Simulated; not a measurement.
# V_Cs (+1) in a 54-atom cell of CsBr (Pm-3m)

How does the lattice of CsBr (Pm-3m) respond to V_Cs at charge +1, and which states lie at the filling edge? The model is a cell of 54 host atoms with 1 Cs taken out.

Calculated with an electronic-structure code; plane-wave PAW DFT, PBEsol; relaxation and single points of a defect supercell at fixed charge in a uniform background.

## 1. Set-up

The cell holds 53 atoms: 26 Cs and 27 Br. Its edges and angles: a = 12.728 Å, b = 12.728 Å, c = 12.728 Å, α = 90.0°, β = 90.0°, γ = 90.0°. It derives from CsBr (space group Pm-3m). Nearest the centre at fractional (0.667, 0.667, 0.667): Br28 at 3.67 Å, Br30 at 3.67 Å, Br46 at 3.67 Å, Br34 at 3.67 Å, Br36 at 3.67 Å, Br48 at 3.67 Å, Br52 at 3.67 Å, Br53 at 3.67 Å. The cell carries charge +1.

The host's dielectric constants go in as inputs: 2.98 for the electrons alone, 12.13 with the ions, from a response run on this crystal (DFPT, PBEsol) at that run's own cell.

The cell's shortest repeat is 12.7 Å.

## 2. Geometry, PBEsol

Each atom starts 0.05 Å or so off its site in a random direction: a symmetric start keeps its symmetry, and would miss off-centre moves and Jahn–Teller distortions. Forces are taken at one point at (¼, ¼, ¼). The cell holds 1 electron fewer than the neutral one, with a uniform background that keeps it neutral on the whole.

Input file qp1.relax/input.yaml:

```yaml
crystal:
  lattice:
    - [12.72793179, 0.0, 0.0]
    - [0.0, 12.72793179, 0.0]
    - [0.0, 0.0, 12.72793179]
  atoms:
    - { symbol: Cs, position: [0.0, 0.0, 0.0] }
    - { symbol: Br, position: [0.16666667, 0.16666667, 0.16666667] }
    - { symbol: Cs, position: [0.0, 0.0, 0.33333333] }
    - { symbol: Br, position: [0.16666667, 0.16666667, 0.5] }
    - { symbol: Cs, position: [0.0, 0.0, 0.66666667] }
    - { symbol: Br, position: [0.16666667, 0.16666667, 0.83333333] }
    - { symbol: Cs, position: [0.0, 0.33333333, 0.0] }
    - { symbol: Br, position: [0.16666667, 0.5, 0.16666667] }
    - { symbol: Cs, position: [0.0, 0.33333333, 0.33333333] }
    - { symbol: Br, position: [0.16666667, 0.5, 0.5] }
    - { symbol: Cs, position: [0.0, 0.33333333, 0.66666667] }
    - { symbol: Br, position: [0.16666667, 0.5, 0.83333333] }
    - { symbol: Cs, position: [0.0, 0.66666667, 0.0] }
    - { symbol: Br, position: [0.16666667, 0.83333333, 0.16666667] }
    - { symbol: Cs, position: [0.0, 0.66666667, 0.33333333] }
    - { symbol: Br, position: [0.16666667, 0.83333333, 0.5] }
    - { symbol: Cs, position: [0.0, 0.66666667, 0.66666667] }
    - { symbol: Br, position: [0.16666667, 0.83333333, 0.83333333] }
    - { symbol: Cs, position: [0.33333333, 0.0, 0.0] }
    - { symbol: Br, position: [0.5, 0.16666667, 0.16666667] }
    - { symbol: Cs, position: [0.33333333, 0.0, 0.33333333] }
    - { symbol: Br, position: [0.5, 0.16666667, 0.5] }
    - { symbol: Cs, position: [0.33333333, 0.0, 0.66666667] }
    - { symbol: Br, position: [0.5, 0.16666667, 0.83333333] }
    - { symbol: Cs, position: [0.33333333, 0.33333333, 0.0] }
    - { symbol: Br, position: [0.5, 0.5, 0.16666667] }
    - { symbol: Cs, position: [0.33333333, 0.33333333, 0.33333333] }
    - { symbol: Br, position: [0.5, 0.5, 0.5] }
    - { symbol: Cs, position: [0.33333333, 0.33333333, 0.66666667] }
    - { symbol: Br, position: [0.5, 0.5, 0.83333333] }
    - { symbol: Cs, position: [0.33333333, 0.66666667, 0.0] }
    - { symbol: Br, position: [0.5, 0.83333333, 0.16666667] }
    - { symbol: Cs, position: [0.33333333, 0.66666667, 0.33333333] }
    - { symbol: Br, position: [0.5, 0.83333333, 0.5] }
    - { symbol: Cs, position: [0.33333333, 0.66666667, 0.66666667] }
    - { symbol: Br, position: [0.5, 0.83333333, 0.83333333] }
    - { symbol: Cs, position: [0.66666667, 0.0, 0.0] }
    - { symbol: Br, position: [0.83333333, 0.16666667, 0.16666667] }
    - { symbol: Cs, position: [0.66666667, 0.0, 0.33333333] }
    - { symbol: Br, position: [0.83333333, 0.16666667, 0.5] }
    - { symbol: Cs, position: [0.66666667, 0.0, 0.66666667] }
    - { symbol: Br, position: [0.83333333, 0.16666667, 0.83333333] }
    - { symbol: Cs, position: [0.66666667, 0.33333333, 0.0] }
    - { symbol: Br, position: [0.83333333, 0.5, 0.16666667] }
    - { symbol: Cs, position: [0.66666667, 0.33333333, 0.33333333] }
    - { symbol: Br, position: [0.83333333, 0.5, 0.5] }
    - { symbol: Cs, position: [0.66666667, 0.33333333, 0.66666667] }
    - { symbol: Br, position: [0.83333333, 0.5, 0.83333333] }
    - { symbol: Cs, position: [0.66666667, 0.66666667, 0.0] }
    - { symbol: Br, position: [0.83333333, 0.83333333, 0.16666667] }
    - { symbol: Cs, position: [0.66666667, 0.66666667, 0.33333333] }
    - { symbol: Br, position: [0.83333333, 0.83333333, 0.5] }
    - { symbol: Br, position: [0.83333333, 0.83333333, 0.83333333] }
  host:
    repeats: [3, 3, 3]
    atoms:
      - { symbol: Cs, position: [0.0, 0.0, 0.0] }
      - { symbol: Br, position: [0.5, 0.5, 0.5] }
total_charge: 1
basis:
  ecutwfc: 420
  xc_grid: 2
hamiltonian:
  xc: pbesol
  pseudopotentials: { kind: paw, paw: { folder: soft_1 }, xc_functional: pbe }
kpoints:
  mp_grid: { grid: [1, 1, 1], shift: [0.25, 0.25, 0.25] }
scf:
  occupations: { method: fixed }
  max_iter: 100
output:
  forces: true
  charged_corrections:
    epsilon: 2.98
    static_epsilon: 12.13
    defect_position: [0.666667, 0.666667, 0.666667]
relax:
  f_tol: 0.02
  max_steps: 80
  random_displacement: { amplitude: 0.05, seed: 3959 }
checkpoint:
  write: "../qp1.relax.run"
  compress: false
  write_wavefunctions: true
  write_every: 100000
```

Run with:

```bash
dft run input.yaml --threads 4 --pin off --max-ram 15073MiB --backend cpu --events-out ev --progress --plain --runs-dir out
```

Numbers of over 12 decimals in the logs are rounded to 6 here.

What it wrote:

```text
[... repeated set-up lines and file paths are left out, and long positions are rounded to six places ...]
Engine: dft, aarch64-unknown-linux-gnu
Pseudopotentials: kind: paw
Pseudopotential: Cs, paw, valence charge 9, recommended cutoff 420 eV (normal), soft_1/Cs.paw
Pseudopotential: Br, paw, valence charge 7, recommended cutoff 420 eV (normal), soft_1/Br.paw
Functional definition: PBEsol
  exchange = pbesol_x
  correlation = pbesol_c
Crystal: 53 atoms, lattice volume = 2061.928 Å³
Basis set: ecut = 420 eV, 40339 PW (Γ), exchange–correlation on 180×180×180 points (8 copies of the dense FFT grid, shifted against one another)
Bands: 264, of which v1, the nominal top of the filled ones, is band 211 counted from 1 (210 counted from 0)
Symmetry: 1 space group operations
k-points: 1
Non-local potential: Cs, projectors of the file, l = 0: 3, l = 1: 2, l = 2: 2, l = 3: 2
Non-local potential: Br, projectors of the file, l = 0: 2, l = 1: 2, l = 2: 2
PAW form: soft (Blöchl's): semilocal exchange-correlation on the pseudo side does not see the compensation charge
PAW frozen core: Cs, regenerated for the run's functional, and the local potential with it (the file was generated under x = pbe(κ = 0.804, μ = 0.219515), c = pbe(β = 0.066725))
PAW frozen core: Br, regenerated for the run's functional, and the local potential with it (the file was generated under x = pbe(κ = 0.804, μ = 0.219515), c = pbe(β = 0.066725))
PAW one-centre angular grid: Cs, 194 points (default); XC on 64 Gauss nodes
PAW one-centre angular grid: Br, 110 points (default); XC on 64 Gauss nodes
Initial density: superposition of atomic densities (chi_scale 0.1, normalization cell, long waves kept (reshape's long-wave potential 0.22 eV rms))
Initial wavefunctions: pseudopotential atomic-orbital guess
Functional: x = pbesol(κ = 0.804, μ = 0.123457), c = pbesol(β = 0.046)
SCF iter   1: F=—  HF=-219229.745157 eV  |F-HF|=—  |Δ(HF+E_count)|=         —  Δρ=3.00e-2  dr2=4.47e1  ethr=3.10e-3  ⟨swp⟩=5.0  Hψ=766  notcnv=0  defer=51
preconditioner: auto → Resta (q_TF=auto, 2.094 Å⁻¹)  ε∞=3.1  [insulator: Δε(μ)=0.059 eV  Ē_g=10.882 eV  n_scr=340 (ndim 8)  ℏωp=15.7 eV  f_vac=0.009  ε∞_Penn≈3.1]
SCF iter   2: F=—  HF=-219215.845407 eV  |F-HF|=—  |Δ(HF+E_count)|=    1.39e1  Δρ=1.27e-2  dr2=1.03e1  ethr=3.10e-3  ⟨swp⟩=3.0  Hψ=475  notcnv=0  defer=51
SCF iter   3: F=—  HF=-219215.454960 eV  |F-HF|=—  |Δ(HF+E_count)|=   3.90e-1  Δρ=1.25e-2  dr2=1.17e1  ethr=2.43e-3  ⟨swp⟩=4.0  Hψ=690  notcnv=0  defer=51
SCF iter   4: F=—  HF=-219214.453930 eV  |F-HF|=—  |Δ(HF+E_count)|=    1.00e0  Δρ=9.55e-3  dr2=6.22e0  ethr=2.43e-3  ⟨swp⟩=2.0  Hψ=469  notcnv=0  defer=51
SCF iter   5: F=—  HF=-219214.290410 eV  |F-HF|=—  |Δ(HF+E_count)|=   1.64e-1  Δρ=1.10e-2  dr2=9.21e0  ethr=1.48e-3  ⟨swp⟩=2.0  Hψ=284  notcnv=0  defer=51
SCF iter   6: F=—  HF=-219214.000755 eV  |F-HF|=—  |Δ(HF+E_count)|=   2.90e-1  Δρ=8.71e-3  dr2=5.55e0  ethr=1.48e-3  ⟨swp⟩=1.0  Hψ=216  notcnv=0  defer=51
SCF iter   7: F=—  HF=-219213.911579 eV  |F-HF|=—  |Δ(HF+E_count)|=   8.92e-2  Δρ=8.37e-3  dr2=5.44e0  ethr=1.32e-3  ⟨swp⟩=2.0  Hψ=284  notcnv=0  defer=51
SCF iter   8: F=—  HF=-219213.945949 eV  |F-HF|=—  |Δ(HF+E_count)|=   3.44e-2  Δρ=1.10e-2  dr2=9.11e0  ethr=1.29e-3  ⟨swp⟩=2.0  Hψ=217  notcnv=0  defer=51
SCF iter   9: F=—  HF=-219214.165245 eV  |F-HF|=—  |Δ(HF+E_count)|=   2.19e-1  Δρ=1.22e-2  dr2=1.12e1  ethr=1.29e-3  ⟨swp⟩=2.0  Hψ=218  notcnv=0  defer=51
[...]
SCF iter  94: F=—  HF=-219213.499812 eV  |F-HF|=—  |Δ(HF+E_count)|=   2.00e-3  Δρ=1.84e-3  dr2=1.90e-1  ethr=3.07e-5  ⟨swp⟩=1.0  Hψ=215  notcnv=0  defer=49
SCF iter  95: F=—  HF=-219213.500120 eV  |F-HF|=—  |Δ(HF+E_count)|=   3.08e-4  Δρ=1.78e-3  dr2=1.74e-1  ethr=3.07e-5  ⟨swp⟩=1.0  Hψ=215  notcnv=0  defer=49
SCF iter  96: F=—  HF=-219213.500161 eV  |F-HF|=—  |Δ(HF+E_count)|=   4.10e-5  Δρ=2.20e-3  dr2=2.60e-1  ethr=3.07e-5  ⟨swp⟩=1.0  Hψ=215  notcnv=0  defer=49
SCF iter  97: F=—  HF=-219213.499715 eV  |F-HF|=—  |Δ(HF+E_count)|=   4.45e-4  Δρ=1.71e-3  dr2=1.61e-1  ethr=3.07e-5  ⟨swp⟩=1.0  Hψ=215  notcnv=0  defer=49
SCF iter  98: F=—  HF=-219213.499144 eV  |F-HF|=—  |Δ(HF+E_count)|=   5.71e-4  Δρ=1.81e-3  dr2=1.85e-1  ethr=3.07e-5  ⟨swp⟩=1.0  Hψ=483  notcnv=0
SCF iter  99: F=—  HF=-219213.500284 eV  |F-HF|=—  |Δ(HF+E_count)|=   1.14e-3  Δρ=2.31e-3  dr2=2.74e-1  ethr=3.07e-5  ⟨swp⟩=1.0  Hψ=483  notcnv=0
SCF iter 100: F=—  HF=-219213.499533 eV  |F-HF|=—  |Δ(HF+E_count)|=   7.51e-4  Δρ=2.11e-3  dr2=2.43e-1  ethr=3.07e-5  ⟨swp⟩=1.0  Hψ=483  notcnv=0
Error: did not converge after 100 iterations: dr2 = 2.43e-1 (threshold 1.00e-5), under the density mixer `msr1`, which `scf.mixing.algorithm: auto` chose by the deck's other keys (type `scf.mixing.algorithm: msr1` to keep it); [...]
```

Elapsed: 2.2 min, on 4 threads of Arm Neoverse V1, shared host; peak memory 2.7 GiB.

Residual by cycle:

cycle, log10 residual and a bar from the least value:
```
        1        1.7 ##############################
       10        0.9 ####################
       19        0.2 ###########
       28       -0.7 #
       37       -0.7 
       46       -0.6 ##
       55       -0.5 ###
       64       -0.6 #
       73       -0.7 #
       82       -0.7 #
       91       -0.6 ##
      100       -0.6 ##
```

No converged result was reached; the numbers in the log don't describe the system.

After 100 cycles the residual stands at 0.24, against 0.22 at cycle 51 and a least value of 0.13. The cap of 100 cycles in the input ended the loop.

The program's message: “Error: did not converge after 100 iterations: dr2 = 2.43e-1 (threshold 1.00e-5), under the density mixer `msr1`, which `scf.mixing.algorithm: auto` chose by the deck's other keys (type `scf.mixing.alg …”

## 3. Relaxing the atoms

Random displacements of about 0.05 Å break the site symmetry at the start, so that the relaxation can reach a distorted minimum if there is one. Forces are taken at one point at (¼, ¼, ¼). The cell holds 1 electron fewer than the neutral one, with a uniform background that keeps it neutral on the whole.

The mend: a small smearing, so that levels that cross can share an electron.

qp1.relax_smeared/input.yaml, as its differences from qp1.relax/input.yaml of step 2:

```diff
@@ -74,3 +74,3 @@
 scf:
-  occupations: { method: fixed }
+  occupations: { method: fermi_dirac, width: 0.01 }
   max_iter: 100
@@ -87,3 +87,3 @@
 checkpoint:
-  write: "../qp1.relax.run"
+  write: "../qp1.relax_smeared.run"
   compress: false
```

What it wrote:

```text
[...]
Crystal: 53 atoms, lattice volume = 2061.928 Å³
Basis set: ecut = 420 eV, 40339 PW (Γ), exchange–correlation on 180×180×180 points (8 copies of the dense FFT grid, shifted against one another)
Bands: 264, of which v1, the nominal top of the filled ones, is band 211 counted from 1 (210 counted from 0)
Symmetry: 1 space group operations
k-points: 1
[...]
SCF iter   1: F=—  HF=-219229.721386 eV  |F-HF|=—  |Δ(HF+E_count)|=         —  Δρ=3.00e-2  dr2=4.47e1  ethr=3.10e-3  ⟨swp⟩=11.0  Hψ=1465  notcnv=0
[...]
SCF iter  14: F=-219213.536909 eV  HF=-219213.536912 eV  |F-HF|=3.19e-6  |Δ(HF+E_count)|=   2.51e-6  Δρ=7.60e-6  dr2=4.11e-6  ethr=2.37e-9  ⟨swp⟩=4.0  Hψ=664  notcnv=0
SCF 1 converged in 14 iterations: F = -219213.536909 eV  dr2 = 4.11e-6
[...]
relax step   1: F+E_penalty+E_count = -219213.53690886 eV  Δ(F+E_penalty+E_count) = +0.000e0 eV  max|allowed force component| = 2.430e-1 eV/Å  Δτ_max = 0.0000 Å  (14 SCF iters, dr2 threshold 1.00e-5 eV, accepted)
[... the SCF cycles and remarks between the steps are left out from here to the last step ...]
relax step   2: F+E_penalty+E_count = -219213.70576531 eV  Δ(F+E_penalty+E_count) = -1.689e-1 eV  max|allowed force component| = 1.551e-1 eV/Å  Δτ_max = 0.0776 Å  (17 SCF iters, dr2 threshold 3.69e-6 eV, accepted)
relax step   3: F+E_penalty+E_count = -219213.75546128 eV  Δ(F+E_penalty+E_count) = -4.970e-2 eV  max|allowed force component| = 1.138e-1 eV/Å  Δτ_max = 0.2000 Å  (18 SCF iters, dr2 threshold 1.50e-6 eV, accepted)
relax step   4: F+E_penalty+E_count = -219213.81715947 eV  Δ(F+E_penalty+E_count) = -6.170e-2 eV  max|allowed force component| = 1.202e-2 eV/Å  Δτ_max = 0.0974 Å  (16 SCF iters, dr2 threshold 5.27e-6 eV, accepted)
iter 1 solved again at ethr=1.11e-9 eV; its pass at ethr=3.10e-3 eV (dr2=4.69e-6 eV) is discarded
[...]
SCF iter   7: F=-219213.817163 eV  HF=-219213.817163 eV  |F-HF|=6.30e-8  |Δ(HF+E_count)|=   2.04e-8  Δρ=8.81e-7  dr2=7.33e-8  ethr=2.37e-11  ⟨swp⟩=3.0  Hψ=664  notcnv=0
SCF 5 converged in 7 iterations: F = -219213.817163 eV  dr2 = 7.33e-8
relax step   5: F+E_penalty+E_count = -219213.81716276 eV  Δ(F+E_penalty+E_count) = -3.295e-6 eV  max|allowed force component| = 1.169e-2 eV/Å  Δτ_max = 0.0000 Å  (7 SCF iters, accepted)
NSCF: frozen V_eff on 1 k-points
the band table was solved once a step of the walk had ended and its energy, with any forces and stress, was formed, with the checks that follow a solve (1257 applications of the Hamiltonian). They found nothing against the state; [...]
SCF converged after 7 iterations
Free energy (F): -219213.817163 eV
[...]
Internal energy: -219213.778276 eV  (E = F + TS)
E sigma→0 (E₀):  -219213.797719 eV
Entropy (-TS):   -0.038887 eV (-0.734 meV/atom)
Fermi energy:    2.903466 eV
[...]
--- Forces (eV/Å), atoms counted from 1 ---
  atom   1  Cs    -0.00196151    -0.00296320    -0.00154010
  atom   2  Br     0.00019043     0.00021269    -0.00046864
  [... 25 atoms left out ...]
  atom  28  Br     0.00108149     0.00046857     0.00167510
  [... 1 atom left out ...]
  atom  30  Br     0.00143929     0.00088757     0.00013745
  [... 3 atoms left out ...]
  atom  34  Br     0.00003440    -0.00024656     0.00104911
  atom  35  Cs     0.00952320     0.00041503    -0.00081047
  atom  36  Br    -0.00003829    -0.00225780    -0.00101463
  [... 9 atoms left out ...]
  atom  46  Br    -0.00060289     0.00073507     0.00219287
  atom  47  Cs    -0.00036829     0.00839212    -0.00107512
  atom  48  Br    -0.00150620     0.00014782    -0.00087073
  [... 3 atoms left out ...]
  atom  52  Br    -0.00063744    -0.00089421    -0.00039703
  atom  53  Br    -0.00183482    -0.00214324    -0.00086028
  max |Σ_I F_I| component: 4.69e-5 eV/Å
--- Charged-cell corrections in eV (Makov–Payne, q = +1.000 e, ε = 12.130) ---
  F (periodic)     = -219213.817163  (uncorrected; the corrections below are reported, never added to it)
  E_corr1          = +0.132315  (monopole, q²α_M/2εL)
  F Makov-Payne    = -219213.684848  (F + E_corr1; no measured alignment; for a localised charge, not one spread in a band: unchecked)
  no potential alignment in this run, which stands beside a crystal: run the host's input off dft write-host-input, and read the two finished runs by dft place-levels (neither reads a slab, a wire or a sheet, whose cell leaves a vacuum)
--- Band table (eV) ---
[...]
--- Relaxed structure (5 steps of the walk, 5 accepted, 0 SCFs on fresh bases) ---
  F+E_penalty+E_count = -219213.81716276 eV   max|allowed force component| = 1.169e-2 eV/Å
  atoms:
    - { symbol: Cs, position: [0.000835, 0.001395, 0.001430] }
    - { symbol: Br, position: [0.166302, 0.166806, 0.166916] }
    [... 25 atoms left out ...]
    - { symbol: Br, position: [0.493338, 0.493903, 0.493926] }
    [... 1 atom left out ...]
    - { symbol: Br, position: [0.492644, 0.493172, 0.839925] }
    [... 3 atoms left out ...]
    - { symbol: Br, position: [0.492748, 0.839833, 0.493297] }
    - { symbol: Cs, position: [0.347128, 0.666805, 0.666982] }
    - { symbol: Br, position: [0.493240, 0.840496, 0.840524] }
    [... 9 atoms left out ...]
    - { symbol: Br, position: [0.839375, 0.493172, 0.493196] }
    - { symbol: Cs, position: [0.666324, 0.347780, 0.666977] }
    - { symbol: Br, position: [0.839913, 0.493743, 0.840502] }
    [... 3 atoms left out ...]
    - { symbol: Br, position: [0.839851, 0.840396, 0.493891] }
    - { symbol: Br, position: [0.839281, 0.839798, 0.839839] }
```

The job ended after 3.1 min (4 threads; peak memory 3 GiB).

The steps of the relaxation:

| step | energy less that of the first step (eV) | largest force component (eV/Å) |
| --- | --- | --- |
| 1 | 0.0000 | 0.2430 |
| 2 | -0.1689 | 0.1551 |
| 3 | -0.2186 | 0.1138 |
| 4 | -0.2803 | 0.0120 |
| 5 | -0.2803 | 0.0117 |

The atoms that moved most (Å, from the sites as typed, ahead of the random displacement, the mean shift of all atoms taken out):

| atom | dx | dy | dz | length |
| --- | --- | --- | --- | --- |
| Cs47 | 0.001 | 0.182 | 0.001 | 0.182 |
| Cs49 | -0.001 | -0.002 | -0.182 | 0.182 |
| Cs35 | 0.180 | 0.000 | 0.001 | 0.180 |
| Cs17 | -0.179 | -0.001 | 0.000 | 0.179 |
| Cs51 | 0.000 | 0.000 | 0.177 | 0.177 |
| Cs41 | -0.001 | -0.177 | 0.000 | 0.177 |
| Br46 | 0.082 | -0.089 | -0.090 | 0.150 |
| Br36 | -0.081 | 0.090 | 0.089 | 0.150 |

The largest force component ends at 0.0117 eV/Å, within the tolerance of 0.02 eV/Å. The energy fell by 0.28 eV, counted from the randomly displaced start.

The atoms nearest to the centre after the run:

| atom | distance (Å) |
| --- | --- |
| Br28 | 3.813 |
| Br53 | 3.813 |
| Br46 | 3.819 |
| Br52 | 3.819 |
| Br48 | 3.821 |
| Br34 | 3.825 |
| Br30 | 3.827 |
| Br36 | 3.829 |

(Continued in part 2 of 2.)

[Logs are printed without paths, hosts, clocks, repeated set-up lines and the standing remarks that a program may print on its own settings, such as how far it seeks lower states.]

[Hosts, paths, dates, database ids (printed as entryN), source tags and the programs' standing remarks are cut or masked in the printed files.]

[A defect's name tells the site on which it was built; relaxed atoms can leave that site.]

[For some hosts the program warned that the k-mesh of the response run may be too coarse for force constants and the static dielectric constant; such warnings are not shown here.]
